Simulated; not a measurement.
```cif
data_tlcl
_symmetry_space_group_name_H-M 'Pm-3m'
_symmetry_Int_Tables_number 221
_cell_length_a 3.7803
_cell_length_b 3.7803
_cell_length_c 3.7803
_cell_angle_alpha 90.000
_cell_angle_beta 90.000
_cell_angle_gamma 90.000
_cell_volume 54.02
loop_
_atom_site_label
_atom_site_type_symbol
_atom_site_symmetry_multiplicity
_atom_site_Wyckoff_symbol
_atom_site_fract_x
_atom_site_fract_y
_atom_site_fract_z
_atom_site_occupancy
Tl1 Tl 1 a 0.00000 0.00000 0.00000 1
Cl1 Cl 1 b 0.50000 0.50000 0.50000 1
_calc_subject 'TlCl (Pm-3m): thermal expansion under pressure'
_calc_method 'DFT RPBE, scalar-relativistic, plane waves, PAW'
_calc_program 'unnamed code'
_calc_settings_of_one_run 'cutoff 487.2 eV, 8×8×8 k-mesh, fixed occupations, highest temperature 500 K, 4×4×4 q-mesh'
_calc_cost '9 runs, 25 min in all on 4 threads of Arm Neoverse V2, shared host (the runs of this entry)'
_calc_notes 'The database entry behind the starting cell differs from later determinations by our own check (0.1 to 0.3 % short, probably kX units). The program’s warnings: thermal expansion settings. Between 298.15 and 425 K the bulk modulus falls by 52 % and the Grüneisen parameter grows; in this range the quasi-harmonic approximation, which lacks anharmonicity at fixed volume, tends to overshoot.'
_calc_settings_of_these_figures 'RPBE, 487.2 eV, k 8×8×8, q 4×4×4, 5 GPa'
_calc_volume_expansion_coefficient_at_298_k '169.6 1e-6/K'
_calc_c_p_at_298_k '28.23 J/mol-atom/K'
_calc_entropy_at_298_k '55.58 J/mol-atom/K'
_calc_isothermal_bulk_modulus_at_298_k '25.09 GPa'
_calc_grueneisen_parameter_at_298_k '2.919'
_calc_volume_at_298_k '28.02 Å³/atom'
_calc_principal_linear_expansion_coefficients_at_298_k '56.52, 56.52, 56.52 1e-6/K'
```

[Logs are printed without paths, hosts, clocks, repeated set-up lines and the standing remarks that a program may print on its own settings, such as how far it seeks lower states.]

[Hosts, paths, dates, database ids (printed as entryN), source tags and the programs' standing remarks are cut or masked in the printed files.]

[A step with changed settings may run another functional than the one named; its input shows which.]
